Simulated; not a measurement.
## SrAl2Pb2 with W on a Pb site: unfolded bands

How much of the parent's band structure survives the defect in SrAl2Pb2 with W on a Pb site? Spin–orbit coupling is left out of the bands unless a step names it.

Program: an electronic-structure code. Level of theory: DFT, PBEsol, plane-wave PAW, default files, scalar-relativistic. Results are calculated unless marked as measured.

## 1. Set-up

The cell holds 20 atoms: 7 Pb, 1 W, 4 Sr and 8 Al. Cell: a = 6.307 Å, b = 9.002 Å, c = 9.002 Å, α = 91.0°, β = 110.5°, γ = 69.5°. It derives from SrAl2Pb2. How the cell was made: dopant; site: Pb; dopant: W. Nearest the centre at fractional (0.378, 0.122, 0.878): W3 at 0.00 Å, Al17 at 2.65 Å, Al20 at 2.65 Å, Al13 at 2.65 Å, Al16 at 2.65 Å, Pb7 at 2.73 Å, Sr9 at 3.44 Å, Sr10 at 3.44 Å.

## 2. Relaxing the atoms

Atoms near a foreign or missing neighbour move off the ideal sites, so they are relaxed first.

File input.yaml:

```yaml
crystal:
  lattice:
    - [-4.46, 4.46, 0.0]
    - [2.23, 6.69, 5.595]
    - [6.69, 2.23, -5.595]
  atoms:
    - { symbol: Pb, position: [0.378, 0.622, 0.378] }
    - { symbol: Pb, position: [0.878, 0.872, 0.628] }
    - { symbol: W, position: [0.378, 0.122, 0.878] }
    - { symbol: Pb, position: [0.878, 0.372, 0.128] }
    - { symbol: Pb, position: [0.622, 0.378, 0.622] }
    - { symbol: Pb, position: [0.122, 0.628, 0.872] }
    - { symbol: Pb, position: [0.622, 0.878, 0.122] }
    - { symbol: Pb, position: [0.122, 0.128, 0.372] }
    - { symbol: Sr, position: [0.0, 0.0, 0.0] }
    - { symbol: Sr, position: [0.5, 0.25, 0.25] }
    - { symbol: Sr, position: [0.0, 0.5, 0.5] }
    - { symbol: Sr, position: [0.5, 0.75, 0.75] }
    - { symbol: Al, position: [0.5, 0.375, 0.875] }
    - { symbol: Al, position: [0.0, 0.625, 0.125] }
    - { symbol: Al, position: [0.5, 0.875, 0.375] }
    - { symbol: Al, position: [0.0, 0.125, 0.625] }
    - { symbol: Al, position: [0.0, 0.375, 0.875] }
    - { symbol: Al, position: [0.5, 0.625, 0.125] }
    - { symbol: Al, position: [0.0, 0.875, 0.375] }
    - { symbol: Al, position: [0.5, 0.125, 0.625] }
kpoints:
  mp_grid: { grid: [6, 6, 6] }
scf:
  occupations: { method: fermi_dirac, width: 0.05 }
  n_extra_bands: 22
hamiltonian:
  xc: pbesol
  pseudopotentials: { kind: paw }
output:
  forces: true
relax:
  f_tol: 0.04
  max_steps: 40
```

Launch:

```
$ dft run input.yaml --threads 2 --pin off --max-ram 6144MiB --backend cpu --events-out ev --progress --plain --runs-dir out
```

Numbers of over 12 decimals in the logs are rounded to 6 here.

The program printed:

```text
scf.n_extra_bands = 22 over 88 filled bands (N_el = 176.0): the run solves 110 bands
Engine: dft, aarch64-unknown-linux-gnu
Pseudopotentials: kind: paw
Pseudopotential: Pb, paw, valence charge 14, recommended cutoff 420 eV (normal), Pb.paw
Pseudopotential: W, paw, valence charge 14, recommended cutoff 420 eV (normal), W.paw
Pseudopotential: Sr, paw, valence charge 10, recommended cutoff 420 eV (normal), Sr.paw
Pseudopotential: Al, paw, valence charge 3, recommended cutoff 420 eV (normal), Al.paw
Functional definition: PBEsol
  exchange = pbesol_x
  correlation = pbesol_c
Crystal: 20 atoms, lattice volume = 445.174 Å³
Basis set: ecut = 420 eV, 8689 PW (Γ), exchange–correlation on 90×128×128 points (8 copies of the dense FFT grid, shifted against one another)
Bands: 110, of which v1, the nominal top of the filled ones, is band 88 counted from 1 (87 counted from 0)
Symmetry: 4 space group operations
Space group: Imm2 (ITA 44), of the structure as read, at distance tolerance 7.6e-5 Å
k-points: 46 of 216 (time reversal used)
Non-local potential: Pb, projectors of the file, l = 0: 2, l = 1: 2, l = 2: 2, l = 3: 2
Non-local potential: W, projectors of the file, l = 0: 3, l = 1: 2, l = 2: 2, l = 3: 1
Non-local potential: Sr, projectors of the file, l = 0: 3, l = 1: 2, l = 2: 2
Non-local potential: Al, projectors of the file, l = 0: 2, l = 1: 2, l = 2: 1
PAW form: soft (Blöchl's): semilocal exchange-correlation on the pseudo side does not see the compensation charge
PAW frozen core: Pb, regenerated for the run's functional, and the local potential with it (the file was generated under x = pbe(κ = 0.804, μ = 0.219515), c = pbe(β = 0.066725))
PAW frozen core: W, regenerated for the run's functional, and the local potential with it (the file was generated under x = pbe(κ = 0.804, μ = 0.219515), c = pbe(β = 0.066725))
PAW frozen core: Sr, regenerated for the run's functional, and the local potential with it (the file was generated under x = pbe(κ = 0.804, μ = 0.219515), c = pbe(β = 0.066725))
PAW frozen core: Al, regenerated for the run's functional, and the local potential with it (the file was generated under x = pbe(κ = 0.804, μ = 0.219515), c = pbe(β = 0.066725))
PAW one-centre angular grid: Pb, 590 points (default); XC on 64 Gauss nodes
PAW one-centre angular grid: W, 590 points (default); XC on 64 Gauss nodes
PAW one-centre angular grid: Sr, 110 points (default); XC on 64 Gauss nodes
PAW one-centre angular grid: Al, 110 points (default); XC on 64 Gauss nodes
Initial density: superposition of atomic densities (neutral atoms: chi_scale 0, normalization atom), corrected by the library's trained network
Initial wavefunctions: pseudopotential atomic-orbital guess
Functional: x = pbesol(κ = 0.804, μ = 0.123457), c = pbesol(β = 0.046)
SCF iter   1: F=—  HF=-110701.487712 eV  |F-HF|=—  |Δ(HF+E_count)|=         —  Δρ=3.90e-3  dr2=2.15e-1  ethr=1.77e-3  ⟨swp⟩=11.3  Hψ=30625  notcnv=0  defer=200
preconditioner: auto → Kerker (q_TF=auto, 2.337 Å⁻¹)  [metal: Δε(μ)=0.002 eV  Ē_g=14.296 eV  σ=0.050 eV  W_gap=0.01  n_scr=106 (ndim 8)  ℏωp=22.3 eV  f_vac=0.000  D(μ)=9.48/eV (n_scr^D=52)]
SCF iter   2: F=—  HF=-110701.479261 eV  |F-HF|=—  |Δ(HF+E_count)|=   8.45e-3  Δρ=2.13e-3  dr2=5.88e-2  ethr=1.22e-4  ⟨swp⟩=1.9  Hψ=6305  notcnv=0  defer=324
SCF iter   3: F=—  HF=-110701.468699 eV  |F-HF|=—  |Δ(HF+E_count)|=   1.06e-2  Δρ=6.36e-4  dr2=7.39e-3  ethr=3.34e-5  ⟨swp⟩=2.0  Hψ=5718  notcnv=0  defer=324
SCF iter   4: F=—  HF=-110701.467360 eV  |F-HF|=—  |Δ(HF+E_count)|=   1.34e-3  Δρ=1.63e-4  dr2=3.45e-4  ethr=4.20e-6  ⟨swp⟩=2.0  Hψ=5793  notcnv=0  defer=324
iter 5 did not close the SCF: its close was put off for the readings that it lacked (scf_convergence_deferred on its scf_iter line)
SCF iter   5: F=-110701.467309 eV  HF=-110701.467319 eV  |F-HF|=1.00e-5  |Δ(HF+E_count)|=   4.18e-5  Δρ=4.40e-5  dr2=1.83e-5  ethr=1.96e-7  ⟨swp⟩=2.1  Hψ=8129  notcnv=0  defer=334
SCF iter   6: F=-110701.467313 eV  HF=-110701.467315 eV  |F-HF|=1.80e-6  |Δ(HF+E_count)|=   3.39e-6  Δρ=1.26e-5  dr2=2.30e-6  ethr=1.04e-8  ⟨swp⟩=3.0  Hψ=18580  notcnv=0
SCF 1 converged in 6 iterations: F = -110701.467313 eV  dr2 = 2.30e-6
  greatest PAW one-centre occupation: 1.000 electrons in one spin orbital (limit 2), on the W atom at site 2 (counted from 0), in its partial waves of l = 0
relax step   1: F+E_penalty+E_count = -110701.46731349 eV  Δ(F+E_penalty+E_count) = +0.000e0 eV  max|allowed force component| = 1.947e0 eV/Å  Δτ_max = 0.0000 Å  (6 SCF iters, dr2 threshold 4.00e-5 eV, accepted)
Initial density: handed on by an earlier stage of this run
Initial wavefunctions: those handed on with the density
SCF iter   1: F=—  HF=-110703.501480 eV  |F-HF|=—  |Δ(HF+E_count)|=         —  Δρ=1.81e-2  dr2=6.95e0  ethr=3.10e-3  ⟨swp⟩=6.0  Hψ=18224  notcnv=0  defer=6
preconditioner: auto → Kerker (q_TF=auto, 2.337 Å⁻¹)  [metal: Δε(μ)=0.015 eV  Ē_g=14.278 eV  σ=0.050 eV  W_gap=0.08  n_scr=106 (ndim 8)  ℏωp=22.3 eV  f_vac=0.000  D(μ)=8.28/eV (n_scr^D=48)]
SCF iter   2: F=—  HF=-110703.009782 eV  |F-HF|=—  |Δ(HF+E_count)|=   4.92e-1  Δρ=8.77e-3  dr2=1.79e0  ethr=3.10e-3  ⟨swp⟩=1.0  Hψ=5842  notcnv=0  defer=31
SCF iter   3: F=—  HF=-110702.846464 eV  |F-HF|=—  |Δ(HF+E_count)|=   1.63e-1  Δρ=1.50e-3  dr2=2.41e-2  ethr=1.02e-3  ⟨swp⟩=2.9  Hψ=5901  notcnv=0  defer=357
SCF iter   4: F=—  HF=-110702.844262 eV  |F-HF|=—  |Δ(HF+E_count)|=   2.20e-3  Δρ=6.14e-4  dr2=1.17e-2  ethr=1.37e-5  ⟨swp⟩=2.1  Hψ=6955  notcnv=0  defer=400
SCF iter   5: F=—  HF=-110702.843236 eV  |F-HF|=—  |Δ(HF+E_count)|=   1.03e-3  Δρ=1.07e-4  dr2=2.32e-4  ethr=6.65e-6  ⟨swp⟩=2.0  Hψ=4969  notcnv=0  defer=400
SCF iter   6: F=-110702.843208 eV  HF=-110702.843213 eV  |F-HF|=4.94e-6  |Δ(HF+E_count)|=   2.35e-5  Δρ=3.04e-5  dr2=8.38e-6  ethr=5.68e-8  ⟨swp⟩=4.0  Hψ=21183  notcnv=0
SCF 2 converged in 6 iterations: F = -110702.843208 eV  dr2 = 8.38e-6
relax step   2: F+E_penalty+E_count = -110702.84320798 eV  Δ(F+E_penalty+E_count) = -1.376e0 eV  max|allowed force component| = 6.531e-1 eV/Å  Δτ_max = 0.1949 Å  (6 SCF iters, dr2 threshold 1.00e-4 eV, accepted)
iter 1 solved again at ethr=7.10e-4 eV; its pass at ethr=3.10e-3 eV (dr2=1.25e0 eV) is discarded
SCF iter   1: F=—  HF=-110703.179721 eV  |F-HF|=—  |Δ(HF+E_count)|=         —  Δρ=9.55e-3  dr2=1.26e0  ethr=7.10e-4  ⟨swp⟩=1.6  Hψ=22936  notcnv=0  defer=362
preconditioner: auto → Kerker (q_TF=auto, 2.337 Å⁻¹)  [metal: Δε(μ)=0.011 eV  Ē_g=14.269 eV  σ=0.050 eV  W_gap=0.05  n_scr=106 (ndim 8)  ℏωp=22.3 eV  f_vac=0.000  D(μ)=8.43/eV (n_scr^D=48)]
SCF iter   2: F=—  HF=-110703.077914 eV  |F-HF|=—  |Δ(HF+E_count)|=   1.02e-1  Δρ=5.08e-3  dr2=3.27e-1  ethr=7.10e-4  ⟨swp⟩=1.3  Hψ=4691  notcnv=0  defer=362
SCF iter   3: F=—  HF=-110703.040147 eV  |F-HF|=—  |Δ(HF+E_count)|=   3.78e-2  Δρ=6.26e-4  dr2=3.26e-3  ethr=1.86e-4  ⟨swp⟩=2.7  Hψ=5852  notcnv=0  defer=390
SCF iter   4: F=—  HF=-110703.039946 eV  |F-HF|=—  |Δ(HF+E_count)|=   2.01e-4  Δρ=1.61e-4  dr2=3.83e-4  ethr=1.85e-6  ⟨swp⟩=2.1  Hψ=9077  notcnv=0  defer=405
SCF iter   5: F=—  HF=-110703.039901 eV  |F-HF|=—  |Δ(HF+E_count)|=   4.48e-5  Δρ=4.90e-5  dr2=3.03e-5  ethr=2.18e-7  ⟨swp⟩=2.0  Hψ=6260  notcnv=0  defer=405
SCF iter   6: F=-110703.039894 eV  HF=-110703.039896 eV  |F-HF|=1.97e-6  |Δ(HF+E_count)|=   5.41e-6  Δρ=1.36e-5  dr2=2.72e-6  ethr=1.51e-8  ⟨swp⟩=5.0  Hψ=17723  notcnv=0
SCF 3 converged in 6 iterations: F = -110703.039894 eV  dr2 = 2.72e-6
relax step   3: F+E_penalty+E_count = -110703.03989395 eV  Δ(F+E_penalty+E_count) = -1.967e-1 eV  max|allowed force component| = 4.743e-1 eV/Å  Δτ_max = 0.1469 Å  (6 SCF iters, dr2 threshold 2.67e-5 eV, accepted)
[...]
relax step   4: F+E_penalty+E_count = -110703.09068816 eV  Δ(F+E_penalty+E_count) = -5.079e-2 eV  max|allowed force component| = 1.425e-1 eV/Å  Δτ_max = 0.0471 Å  (6 SCF iters, dr2 threshold 2.53e-5 eV, accepted)
[...]
relax step   5: F+E_penalty+E_count = -110703.12083525 eV  Δ(F+E_penalty+E_count) = -3.015e-2 eV  max|allowed force component| = 1.140e-1 eV/Å  Δτ_max = 0.0860 Å  (6 SCF iters, dr2 threshold 1.84e-6 eV, accepted)
[...]
relax step   6: F+E_penalty+E_count = -110703.13408837 eV  Δ(F+E_penalty+E_count) = -1.325e-2 eV  max|allowed force component| = 1.302e-1 eV/Å  Δτ_max = 0.0726 Å  (7 SCF iters, accepted)
[...]
relax step   7: F+E_penalty+E_count = -110703.14231228 eV  Δ(F+E_penalty+E_count) = -8.224e-3 eV  max|allowed force component| = 8.411e-2 eV/Å  Δτ_max = 0.0772 Å  (6 SCF iters, dr2 threshold 1.08e-5 eV, accepted)
[...]
relax step   8: F+E_penalty+E_count = -110703.14387678 eV  Δ(F+E_penalty+E_count) = -1.564e-3 eV  max|allowed force component| = 4.396e-2 eV/Å  Δτ_max = 0.0166 Å  (6 SCF iters, dr2 threshold 2.95e-6 eV, accepted)
SCF iter   1: F=—  HF=-110703.144700 eV  |F-HF|=—  |Δ(HF+E_count)|=         —  Δρ=3.44e-4  dr2=1.52e-3  ethr=1.23e-5  ⟨swp⟩=3.1  Hψ=8971  notcnv=0  defer=400
preconditioner: auto → Kerker (q_TF=auto, 2.337 Å⁻¹)  [metal: Δε(μ)=0.011 eV  Ē_g=14.242 eV  σ=0.050 eV  W_gap=0.05  n_scr=106 (ndim 8)  ℏωp=22.3 eV  f_vac=0.000  D(μ)=9.70/eV (n_scr^D=52)]
SCF iter   2: F=—  HF=-110703.144567 eV  |F-HF|=—  |Δ(HF+E_count)|=   1.32e-4  Δρ=2.08e-4  dr2=6.49e-4  ethr=8.66e-7  ⟨swp⟩=2.0  Hψ=6383  notcnv=0  defer=400
SCF iter   3: F=—  HF=-110703.144438 eV  |F-HF|=—  |Δ(HF+E_count)|=   1.30e-4  Δρ=4.54e-5  dr2=2.85e-5  ethr=3.69e-7  ⟨swp⟩=2.0  Hψ=8355  notcnv=0  defer=400
SCF iter   4: F=—  HF=-110703.144208 eV  |F-HF|=—  |Δ(HF+E_count)|=   2.30e-4  Δρ=1.35e-5  dr2=3.39e-6  ethr=1.62e-8  ⟨swp⟩=2.0  Hψ=8301  notcnv=0  defer=400
SCF iter   5: F=—  HF=-110703.144207 eV  |F-HF|=—  |Δ(HF+E_count)|=   5.84e-7  Δρ=4.95e-6  dr2=2.04e-7  ethr=1.93e-9  ⟨swp⟩=2.1  Hψ=8416  notcnv=0  defer=400
SCF iter   6: F=-110703.144207 eV  HF=-110703.144207 eV  |F-HF|=4.93e-9  |Δ(HF+E_count)|=   1.39e-8  Δρ=9.87e-7  dr2=9.41e-9  ethr=5.68e-11  ⟨swp⟩=5.0  Hψ=17869  notcnv=0
SCF 9 converged in 6 iterations: F = -110703.144207 eV  dr2 = 9.41e-9
relax step   9: F+E_penalty+E_count = -110703.14420724 eV  Δ(F+E_penalty+E_count) = -3.305e-4 eV  max|allowed force component| = 8.563e-3 eV/Å  Δτ_max = 0.0084 Å  (6 SCF iters, accepted)
SCF converged after 6 iterations
Free energy (F): -110703.144207 eV
Harris-Foulkes:  -110703.144207 eV  (|F-HF|=4.93e-9)
Internal energy: -110703.065531 eV  (E = F + TS)
E sigma→0 (E₀):  -110703.104869 eV
Entropy (-TS):   -0.078676 eV (-3.934 meV/atom)
Fermi energy:    11.496965 eV
--- Per-component energies (eV) ---
  E_band       = -581.806931
  E_kinetic    = 3712.021029
  E_local      = -11632.538278  (includes V_loc(G=0)·N_el)
  E_nonlocal   = 3369.114687
  E_hartree    = 4382.039134
  E_xc         = -2816.516494
  E_vxc        = -2071.036052  (∫ρ·V_xc dr)
  E_paw        = -94473.561795  (= ΣΔE_a)
  E_vpaw       = -2723.448760  (= ΣTr[D̂ρ^β])
  E_aug_tail   = 0.000243  (compensation charges beyond the density's cutoff)
  E_ewald      = -13244.971168
  E_core_change = 1.347110  (= ΣΔE_core)
  E_smearing   = -0.078676  (= −TS)
  E_closure    = 0.000000  (closes the sum)
  Σ components = -110703.144207   (vs F -110703.144207, Δ=0.00e0)
--- Forces (eV/Å), atoms counted from 1 ---
  atom   1  Pb    -0.00000000     0.00000000    -0.00524095
  atom   2  Pb    -0.00087309    -0.00087309    -0.00608491
  atom   3  W     -0.00000000     0.00000000     0.00145847
  atom   4  Pb     0.00087309     0.00087309    -0.00608491
  atom   5  Pb     0.00000000    -0.00000000     0.00407761
  atom   6  Pb    -0.00012970    -0.00012970     0.00856187
  atom   7  Pb    -0.00000000     0.00000000    -0.00182337
  atom   8  Pb     0.00012970     0.00012970     0.00856187
  atom   9  Sr    -0.00000000     0.00000000     0.00185498
  atom  10  Sr     0.00184585     0.00184585     0.00286464
  atom  11  Sr     0.00000000    -0.00000000    -0.00347199
  atom  12  Sr    -0.00184585    -0.00184585     0.00286464
  atom  13  Al    -0.00330727    -0.00008587    -0.00271140
  atom  14  Al     0.00375344     0.00308353     0.00082070
  atom  15  Al    -0.00375344    -0.00308353     0.00082070
  atom  16  Al     0.00330727     0.00008587    -0.00271140
  atom  17  Al    -0.00008587    -0.00330727    -0.00271140
  atom  18  Al     0.00308353     0.00375344     0.00082070
  atom  19  Al    -0.00308353    -0.00375344     0.00082070
  atom  20  Al     0.00008587     0.00330727    -0.00271140
  max |Σ_I F_I| component: 2.49e-5 eV/Å
--- Relaxed structure (9 steps of the walk, 9 accepted, 0 SCFs on fresh bases) ---
  F+E_penalty+E_count = -110703.14420724 eV   max|allowed force component| = 8.563e-3 eV/Å
  atoms:
    - { symbol: Pb, position: [0.381387, 0.618613, 0.381387] }
    - { symbol: Pb, position: [0.855898, 0.902791, 0.614588] }
    - { symbol: W, position: [0.399772, 0.100228, 0.899772] }
    - { symbol: Pb, position: [0.855898, 0.385412, 0.097209] }
    - { symbol: Pb, position: [0.629410, 0.370590, 0.629410] }
    - { symbol: Pb, position: [0.107430, 0.629452, 0.844313] }
    - { symbol: Pb, position: [0.634587, 0.865413, 0.134587] }
    - { symbol: Pb, position: [0.107430, 0.155687, 0.370548] }
    - { symbol: Sr, position: [-0.00374192, 0.00374192, -0.00374192] }
    - { symbol: Sr, position: [0.501564, 0.245797, 0.248926] }
    - { symbol: Sr, position: [-0.012360, 0.512360, 0.487640] }
    - { symbol: Sr, position: [0.501564, 0.751074, 0.754203] }
    - { symbol: Al, position: [0.476849, 0.342944, 0.872244] }
    - { symbol: Al, position: [0.019272, 0.622035, 0.113314] }
    - { symbol: Al, position: [0.472008, 0.886686, 0.377965] }
    - { symbol: Al, position: [0.052451, 0.127756, 0.657056] }
    - { symbol: Al, position: [0.052451, 0.342944, 0.872244] }
    - { symbol: Al, position: [0.472008, 0.622035, 0.113314] }
    - { symbol: Al, position: [0.019272, 0.886686, 0.377965] }
    - { symbol: Al, position: [0.476849, 0.127756, 0.657056] }
```

The job ended after 16 min (2 threads of Arm Neoverse V1, shared host; peak memory 2 GiB; 31 min of CPU time).

Step by step:

```
step  energy less that of the first step (eV)  largest force component (eV/Å)
   1                                   0.0000                          1.9466
   2                                  -1.3759                          0.6531
   3                                  -1.5726                          0.4743
   4                                  -1.6234                          0.1425
   5                                  -1.6535                          0.1140
   6                                  -1.6668                          0.1302
   7                                  -1.6750                          0.0841
   8                                  -1.6766                          0.0440
   9                                  -1.6769                          0.0086
```

The run keeps the 4 symmetry operations that it works with, so distortions that break them were not tested.

The atoms that moved most (Å):

```
atom      dx      dy      dz  length
Al20   0.324  -0.013  -0.164   0.363
Al16  -0.013   0.324  -0.164   0.363
Al13   0.013  -0.324  -0.164   0.363
Al17  -0.324   0.013  -0.164   0.363
 Pb2   0.078   0.078   0.247   0.271
 Pb4  -0.078  -0.078   0.247   0.271
  W3   0.000   0.000  -0.244   0.244
 Pb6  -0.117  -0.117   0.163   0.232
```

This step gave:

- free energy: -110703.1442 eV
- energy at zero smearing: -110703.1049 eV
- smearing term TS: 0.07868 eV
- Fermi energy: 11.50 eV
- symmetry operations: 4

The relaxation ends 84 meV an atom lower, with a largest force component of 0.0086 eV/Å.

(Continued in part 2 of 4.)

[Logs are printed without paths, hosts, clocks, repeated set-up lines and the standing remarks that a program may print on its own settings, such as how far it seeks lower states.]

[Hosts, paths, dates, database ids (printed as entryN), source tags and the programs' standing remarks are cut or masked in the printed files.]

[Maps of the electrostatic potential energy from the program leave out the sawtooth potential of an applied field or a dipole correction, so their vacuum need not be flat; work functions include it.]
